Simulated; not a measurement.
# ScS (Fm-3m): Migdal–Eliashberg transition temperature

Aim: the phonon-mediated transition temperature of ScS (Fm-3m) at ambient pressure, over a range of μ*. The cell shown first is a relaxed one, from steps not shown here.

Calculated with an electronic-structure code; DFT PBEsol, scalar-relativistic, plane waves, PAW; PAW set soft_1.

The experiments to compare with:

“Time-reversal-symmetry Breaking in the Superconducting State of ScS” (2022, arxiv:2203.16458) reports for ScS, by specific heat (arc-melted polycrystal): superconducting transition temperature (specific heat jump in zero field) 4.8 ± 0.1 K.

Report form: the programs' logs are mostly left out.

### 1. The cell after earlier relaxation steps

The structure is cubic, space group Fm-3m (No. 225). Conventional cell: a = 5.147 Å, b = 5.147 Å, c = 5.147 Å, α = 90.00°, β = 90.00°, γ = 90.00°. Nearest to Sc lie 6 S at 2.57 Å. Nearest to S lie 6 Sc at 2.57 Å. Farther neighbours and most contacts between anions are not listed.

### 2. Electron–phonon run: q 4×4×4, k 12×12×12, scattering 20×20×20

The run that gives the couplings also evaluates McMillan's and Allen and Dynes's formulas and, where asked, the Eliashberg equations, over a range of μ*.

input.yaml

```yaml
crystal:
  lattice:
    - [0.0, 2.5732640896, 2.5732640896]
    - [2.5732640896, 0.0, 2.5732640896]
    - [2.5732640896, 2.5732640896, 0.0]
  atoms:
    - { symbol: Sc, position: [0.5, 0.5, 0.5] }
    - { symbol: S, position: [0.0, 0.0, 0.0] }
kpoints:
  mp_grid: { grid: [12, 12, 12] }
hamiltonian:
  xc: pbesol
  pseudopotentials: { kind: paw, paw: { folder: soft_1 }, xc_functional: pbe }
scf:
  occupations: { method: methfessel_paxton, width: 0.2 }
output:
  eigenvalues: true
phonons:
  method: dfpt
  qmesh: [4, 4, 4]
  temperatures: { t_max: 1000, t_step: 50 }
  qpath:
    path:
      - [[0.0, 0.0, 0.0], [0.5, 0.0, 0.5], [0.625, 0.25, 0.625]]
      - [[0.375, 0.375, 0.75], [0.0, 0.0, 0.0], [0.5, 0.5, 0.5], [0.5, 0.25, 0.75], [0.5, 0.0, 0.5]]
    npoints: 6
  electrical_resistivity:
    mesh: [20, 20, 20]
    temperatures: [20.0, 50.0, 80.0, 100.0, 150.0, 200.0, 273.0, 300.0, 400.0, 500.0, 600.0, 800.0]
  superconductivity: { mesh: [20, 20, 20] }
```

Launch:

```
> dft run input.yaml --threads 16 --pin off --max-ram 92160MiB --backend cuda --events-out ev --progress --plain --runs-dir out --max-vram 78GiB
```

Run time: 32 s. Hardware: 1 × NVIDIA GB200 with 16 threads of Arm Neoverse V2, shared host; peak memory 3.3 GiB.

This run has no spin polarisation although its electron count is odd.

This step gave:

```
volume per atom                                                                : 17.04 Å³/atom
metallic on mesh                                                               : yes
gap on the k-mesh                                                              : 0 eV
zero point energy                                                              : 0.08522 eV/cell
share of imaginary modes in the plain interpolation between solved wavevectors : 0
highest frequency, solved or plainly interpolated                              : 338.1 cm⁻¹
Debye temperature (second moment)                                              : 457 K
resistivity at 300 K                                                           : 27.47 μΩ cm
coupling constant λ                                                            : 0.7438
density of states at the Fermi level                                           : 0.5056 states/eV a spin and cell
log mean phonon energy ħω_log                                                  : 17.98 meV
transport coupling constant λ_tr                                               : 1.1, 1.1, 1.1 (xx, yy, zz)
Drude plasma energy                                                            : 6.628, 6.628, 6.628 eV (xx, yy, zz)
resistivity times mean free path                                               : 8.838, 8.838, 8.838 × 10⁻¹⁶ Ω m² (xx, yy, zz)
second-moment phonon energy ħω₂                                                : 21.08 meV
coupling λ by branch                                                           : 0.352, 0.13, 0.162, 0.0348, 0.0352, 0.0298 (branches by rank of frequency)
```

Transition temperatures:

```csv
μ*,McMillan Tc (K),Allen–Dynes Tc (K),isotropic Fermi-surface Tc (K),isotropic full bandwidth Tc (K),anisotropic Fermi-surface Tc (K),anisotropic full bandwidth Tc (K),anisotropic narrow window Tc (K)
0.08,9.64,10.1,9.59,9.59,10.2,10.2,10.2
0.1,8.37,8.71,8.15,8.15,8.79,8.79,8.79
0.12,7.16,7.42,6.83,6.83,7.48,7.48,7.48
0.13,6.58,6.82,6.21,6.21,6.87,6.87,6.87
0.14,6.02,6.23,5.62,5.62,6.28,6.28,6.28
0.16,4.97,5.12,4.54,4.54,5.2,5.19,5.2
0.2,3.13,3.22,2.77,2.76,3.38,3.38,3.38
```

### 3. Electron–phonon run: q 4×4×4, k 16×16×16, scattering 24×24×24

The next rung changes the k mesh of the density and its response; the scattering mesh, which samples the Fermi surface.

input.yaml, as its differences from that of step 2:

```diff
@@ -9,3 +9,3 @@
 kpoints:
-  mp_grid: { grid: [12, 12, 12] }
+  mp_grid: { grid: [16, 16, 16] }
 hamiltonian:
@@ -27,4 +27,4 @@
   electrical_resistivity:
-    mesh: [20, 20, 20]
+    mesh: [24, 24, 24]
     temperatures: [20.0, 50.0, 80.0, 100.0, 150.0, 200.0, 273.0, 300.0, 400.0, 500.0, 600.0, 800.0]
-  superconductivity: { mesh: [20, 20, 20] }
+  superconductivity: { mesh: [24, 24, 24] }
```

It took 47 s on 1 × NVIDIA GB200 with 16 threads; peak memory 3.5 GiB; 7.4 min of CPU time.

This step gave:

```
zero point energy                                 : 0.08462 eV/cell
highest frequency, solved or plainly interpolated : 337.8 cm⁻¹
Debye temperature (second moment)                 : 455 K
resistivity at 300 K                              : 27 μΩ cm
coupling constant λ                               : 0.7352
density of states at the Fermi level              : 0.4987 states/eV a spin and cell
log mean phonon energy ħω_log                     : 17.94 meV
transport coupling constant λ_tr                  : 1.088, 1.088, 1.088 (xx, yy, zz)
Drude plasma energy                               : 6.662, 6.662, 6.662 eV (xx, yy, zz)
resistivity times mean free path                  : 8.792, 8.792, 8.792 × 10⁻¹⁶ Ω m² (xx, yy, zz)
second-moment phonon energy ħω₂                   : 21.05 meV
coupling λ by branch                              : 0.352, 0.126, 0.159, 0.0344, 0.0348, 0.0295 (branches by rank of frequency)
```

Transition temperatures:

```csv
μ*,McMillan Tc (K),Allen–Dynes Tc (K),isotropic Fermi-surface Tc (K),isotropic full bandwidth Tc (K),anisotropic Fermi-surface Tc (K),anisotropic full bandwidth Tc (K),anisotropic narrow window Tc (K)
0.08,9.39,9.8,9.33,9.32,9.93,9.91,9.91
0.1,8.13,8.46,7.91,7.9,8.52,8.5,8.51
0.12,6.93,7.19,6.6,6.59,7.23,7.21,7.21
0.13,6.36,6.59,6,5.99,6.62,6.61,6.61
0.14,5.81,6.01,5.42,5.41,6.05,6.03,6.04
0.16,4.77,4.92,4.36,4.36,4.98,4.97,4.97
0.2,2.98,3.06,2.63,2.63,3.21,3.21,3.21
```

Between step 2 and this run (k-mesh 16×16×16 and scattering mesh 24×24×24) the value for the log mean phonon energy ħω_log moves from 18.0 meV to 17.9 meV.

### 4. Electron–phonon run: q 6×6×6, k 18×18×18, scattering 32×32×32

The next rung changes the q mesh, which sets the reach of the force constants and couplings; the k mesh of the density and its response; the scattering mesh, which samples the Fermi surface.

input.yaml, the sections that differ from step 3:

```yaml
kpoints:
  mp_grid: { grid: [18, 18, 18] }
phonons:
  method: dfpt
  qmesh: [6, 6, 6]
  temperatures: { t_max: 1000, t_step: 50 }
  qpath:
    path:
      - [[0.0, 0.0, 0.0], [0.5, 0.0, 0.5], [0.625, 0.25, 0.625]]
      - [[0.375, 0.375, 0.75], [0.0, 0.0, 0.0], [0.5, 0.5, 0.5], [0.5, 0.25, 0.75], [0.5, 0.0, 0.5]]
    npoints: 6
  electrical_resistivity:
    mesh: [32, 32, 32]
    temperatures: [20.0, 50.0, 80.0, 100.0, 150.0, 200.0, 273.0, 300.0, 400.0, 500.0, 600.0, 800.0]
  superconductivity: { mesh: [32, 32, 32] }
# crystal, hamiltonian, scf, output: as in step 3
```

The job ended after 2.4 min (1 × NVIDIA GB200 with 16 threads; peak memory 8.9 GiB).

Numbers from this step:

* zero point energy: 0.08445 eV/cell
* highest frequency, solved or plainly interpolated: 338.2 cm⁻¹
* Debye temperature (second moment): 454 K
* resistivity at 300 K: 26.18 μΩ cm
* coupling constant λ: 0.7287
* density of states at the Fermi level: 0.5024 states/eV a spin and cell
* log mean phonon energy ħω_log: 18.08 meV
* transport coupling constant λ_tr: 1.078, 1.078, 1.078 (xx, yy, zz)
* Drude plasma energy: 6.712, 6.712, 6.712 eV (xx, yy, zz)
* resistivity times mean free path: 8.663, 8.663, 8.663 × 10⁻¹⁶ Ω m² (xx, yy, zz)
* second-moment phonon energy ħω₂: 21.16 meV
* coupling λ by branch: 0.341, 0.128, 0.161, 0.0346, 0.0351, 0.0294 (branches by rank of frequency)

Transition temperatures:

```csv
μ*,McMillan Tc (K),Allen–Dynes Tc (K),isotropic Fermi-surface Tc (K),isotropic full bandwidth Tc (K),anisotropic Fermi-surface Tc (K),anisotropic full bandwidth Tc (K),anisotropic narrow window Tc (K)
0.08,9.29,9.69,9.23,9.21,9.83,9.81,9.81
0.1,8.03,8.34,7.8,7.79,8.42,8.41,8.41
0.12,6.83,7.08,6.5,6.49,7.13,7.12,7.12
0.13,6.26,6.48,5.89,5.88,6.53,6.52,6.52
0.14,5.71,5.9,5.32,5.31,5.95,5.95,5.95
0.16,4.68,4.82,4.27,4.26,4.89,4.89,4.89
0.2,2.89,2.97,2.55,2.55,3.14,3.13,3.13
```

The Eliashberg function α²F has structure finer than the step of the table below, so its rows give means over 1 meV, whole bins alone (the curve runs from 0.164 to 41.8 meV). Peaks (meV: height): α²F 14.6: 0.924, 15.9: 0.758, 18.8: 0.508, 22.4: 0.613, 40.5: 0.788; α²F tr 14.6: 1.72, 18.8: 0.700, 22.4: 0.684, 40.5: 0.747.

The Eliashberg function α²F by phonon energy; means over each step:

```csv
phonon energy (meV),α²F,α²F tr
1,1.3e-6,0
2,1.9e-4,2.2e-6
3,5.5e-4,8.9e-5
4,0.00117,2.1e-4
5,0.00206,4.8e-4
6,0.00347,9.6e-4
7,0.00544,0.00177
8,0.00811,0.00314
9,0.0115,0.00520
10,0.0159,0.00808
11,0.0662,0.102
12,0.177,0.314
13,0.230,0.425
14,0.675,1.28
15,0.745,1.33
16,0.649,0.977
17,0.356,0.517
18,0.410,0.571
19,0.487,0.671
20,0.405,0.570
21,0.347,0.463
22,0.434,0.518
23,0.136,0.169
24,0.00243,0.00410
25,0,0
26,0,0
27,0,0
28,0,0
29,0,0
30,0,0
31,0,0
32,0,0
33,0,0
34,0,0
35,0.0114,0.0145
36,0.125,0.139
37,0.242,0.242
38,0.283,0.272
39,0.334,0.308
40,0.601,0.587
41,0.325,0.317
```

The Eliashberg function α²F has structure finer than the step of the table below, so its rows give means over 2 meV, whole bins alone (the curve runs from 0.164 to 41.8 meV). Peaks (meV: height): α²F 14.6: 0.924, 15.9: 0.758, 18.8: 0.508, 22.4: 0.613, 40.5: 0.788; Sc 14.6: 0.784, 15.9: 0.591, 18.8: 0.437, 22.4: 0.595, 40.5: 0.253; S 15.9: 0.167, 36.5: 0.252, 40.5: 0.535.

Table of Eliashberg function α²F by phonon energy; means over each step:

```csv
phonon energy (meV),α²F,Sc,S
2,2.0e-4,1.1e-4,7.6e-5
4,0.00120,7.3e-4,4.9e-4
6,0.00352,0.00209,0.00144
8,0.00820,0.00484,0.00335
10,0.0168,0.0103,0.00646
12,0.165,0.146,0.0187
14,0.613,0.520,0.0928
16,0.582,0.464,0.118
18,0.413,0.351,0.0624
20,0.411,0.365,0.0463
22,0.359,0.342,0.0167
24,0.0110,0.0108,2.0e-4
26,0,0,0
28,0,0,0
30,0,0,0
32,0,0,0
34,1.9e-4,2.6e-6,1.9e-4
36,0.130,0.00723,0.123
38,0.281,0.0385,0.242
40,0.519,0.139,0.380
```

Anisotropic full-bandwidth solution, weighted at the Fermi level. Gaps:

```csv
mu*,T (K),mean gap (meV),5 % (meV),95 % (meV),mean Z
0.1,2.1,1.27,0.854,1.51,1.72
0.1,4.21,1.21,0.816,1.44,1.72
0.1,6.31,0.985,0.662,1.17,1.72
0.1,7.57,0.67,0.451,0.793,1.72
0.13,1.63,0.964,0.614,1.17,1.72
0.13,3.26,0.92,0.586,1.11,1.72
0.13,4.89,0.744,0.474,0.898,1.72
0.13,5.87,0.505,0.322,0.608,1.73
0.16,1.22,0.708,0.423,0.873,1.72
0.16,2.44,0.674,0.402,0.83,1.72
0.16,3.67,0.545,0.325,0.669,1.73
0.16,4.4,0.369,0.221,0.453,1.73
```

dTc/da2F against phonon energy:

```csv
phonon energy (meV),dTc/da2F (K/meV)
1,-
2,3.73
3,4.38
4,4.56
5,4.54
6,4.40
7,4.24
8,4.06
9,3.87
10,3.70
11,3.53
12,3.37
13,3.22
14,3.09
15,2.96
16,2.84
17,2.73
18,2.62
19,2.53
20,2.43
21,2.34
22,2.26
23,2.19
24,2.12
25,2.04
26,1.97
27,1.91
28,1.86
29,1.80
30,1.75
31,1.70
32,1.65
33,1.60
34,1.56
35,1.52
36,1.48
37,1.44
38,1.40
39,1.36
40,1.33
41,1.30
```

Share of the Fermi-level states against lambda of a state:

```csv
lambda of a state,share of the Fermi-level states
0.311,0
0.338,0
0.365,0
0.392,0
0.419,3.0e-4
0.446,0.0253
0.473,0.0595
0.500,0.0509
0.527,0.0298
0.554,0.011
0.581,0.0202
0.608,0.0352
0.635,0.063
0.662,0.0523
0.689,0.0484
0.716,0.0573
0.743,0.0675
0.770,0.0605
0.797,0.0615
0.824,0.0538
0.851,0.0745
0.878,0.0849
0.905,0.0799
0.932,0.0643
```

### 5. Summary of results

```json
{
  "meshes": "q 6×6×6, k 18×18×18, scattering 32×32×32",
  "coupling constant λ": "0.729",
  "log mean phonon energy ħω_log": "18.1 meV",
  "Allen–Dynes Tc at μ* = 0.1": "8.34 K",
  "Allen–Dynes Tc at μ* = 0.13": "6.48 K",
  "anisotropic Eliashberg Tc at μ* = 0.1": "8.41 K",
  "anisotropic Eliashberg Tc at μ* = 0.13": "6.52 K"
}
```

What this shows: In the last run (PBEsol, q 6×6×6, k 18×18×18, scattering 32×32×32), with λ = 0.73 and ħω_log = 18.1 meV, Tc at μ* = 0.13 is 6.3 K by McMillan's formula, 6.5 K by Allen and Dynes's and 6.5 K by the anisotropic Eliashberg equations. Allen and Dynes's formula meets the measured 4.8 K at μ* near 0.16. Raising μ* from 0.10 to 0.16 lowers the Allen–Dynes value from 8.3 to 4.8 K. The mean gap at a quarter of Tc gives 2Δ/k_B Tc = 3.43, against 3.53 in weak-coupling theory. The gap spreads from 0.61 to 1.2 meV over nine tenths of the Fermi surface. By the run's own test λ is not converged in the fine mesh: it moves by 2 % between the two finest, and by up to 3 % in the other runs. The run's transport test calls it not converged in the mesh; ρ(300 K) moves by 3 % in the component that moves most. λ of these runs moves by 0 to 3 % between their two finest meshes, and Tc by more, so small gaps between the runs or to the measured value rank nothing. Over the runs, λ takes the values 0.744, 0.735 and 0.729, in the order shown. μ* is a typed number, phonons are harmonic, and spin fluctuations are left out; at μ* = 0.13 McMillan's formula turns 1 % in λ into about 2.7 % in Tc.

Comparison with the measured values:

```
                                                   quantity  measured  Allen–Dynes, PBEsol, q 4×4×4, fine 20×20×20  Eliashberg, PBEsol, q 4×4×4, fine 20×20×20  Allen–Dynes, PBEsol, q 4×4×4, fine 24×24×24  Eliashberg, PBEsol, q 4×4×4, fine 24×24×24  Allen–Dynes, PBEsol, q 6×6×6, fine 32×32×32  Eliashberg, PBEsol, q 6×6×6, fine 32×32×32
superconducting transition temperature (μ* = 0.13) (kelvin)       4.8                               6.82 (+42.1 %)                              6.87 (+43.1 %)                               6.59 (+37.3 %)                              6.61 (+37.7 %)                               6.48 (+35.0 %)                              6.52 (+35.8 %)
```

Measured values from arxiv:2203.16458 (2022).

**Verdict.** For the superconducting transition temperature, of the levels listed nearest comes Allen–Dynes, PBEsol, q 6×6×6, fine 32×32×32 (+35.0 %, a clear miss) and farthest Eliashberg, PBEsol, q 4×4×4, fine 20×20×20 (+43.1 %, a clear miss). Limits of convergence are named above.

[Logs are printed without paths, hosts, clocks, repeated set-up lines and the standing remarks that a program may print on its own settings, such as how far it seeks lower states.]

[Hosts, paths, dates, database ids (printed as entryN), source tags and the programs' standing remarks are cut or masked in the printed files.]
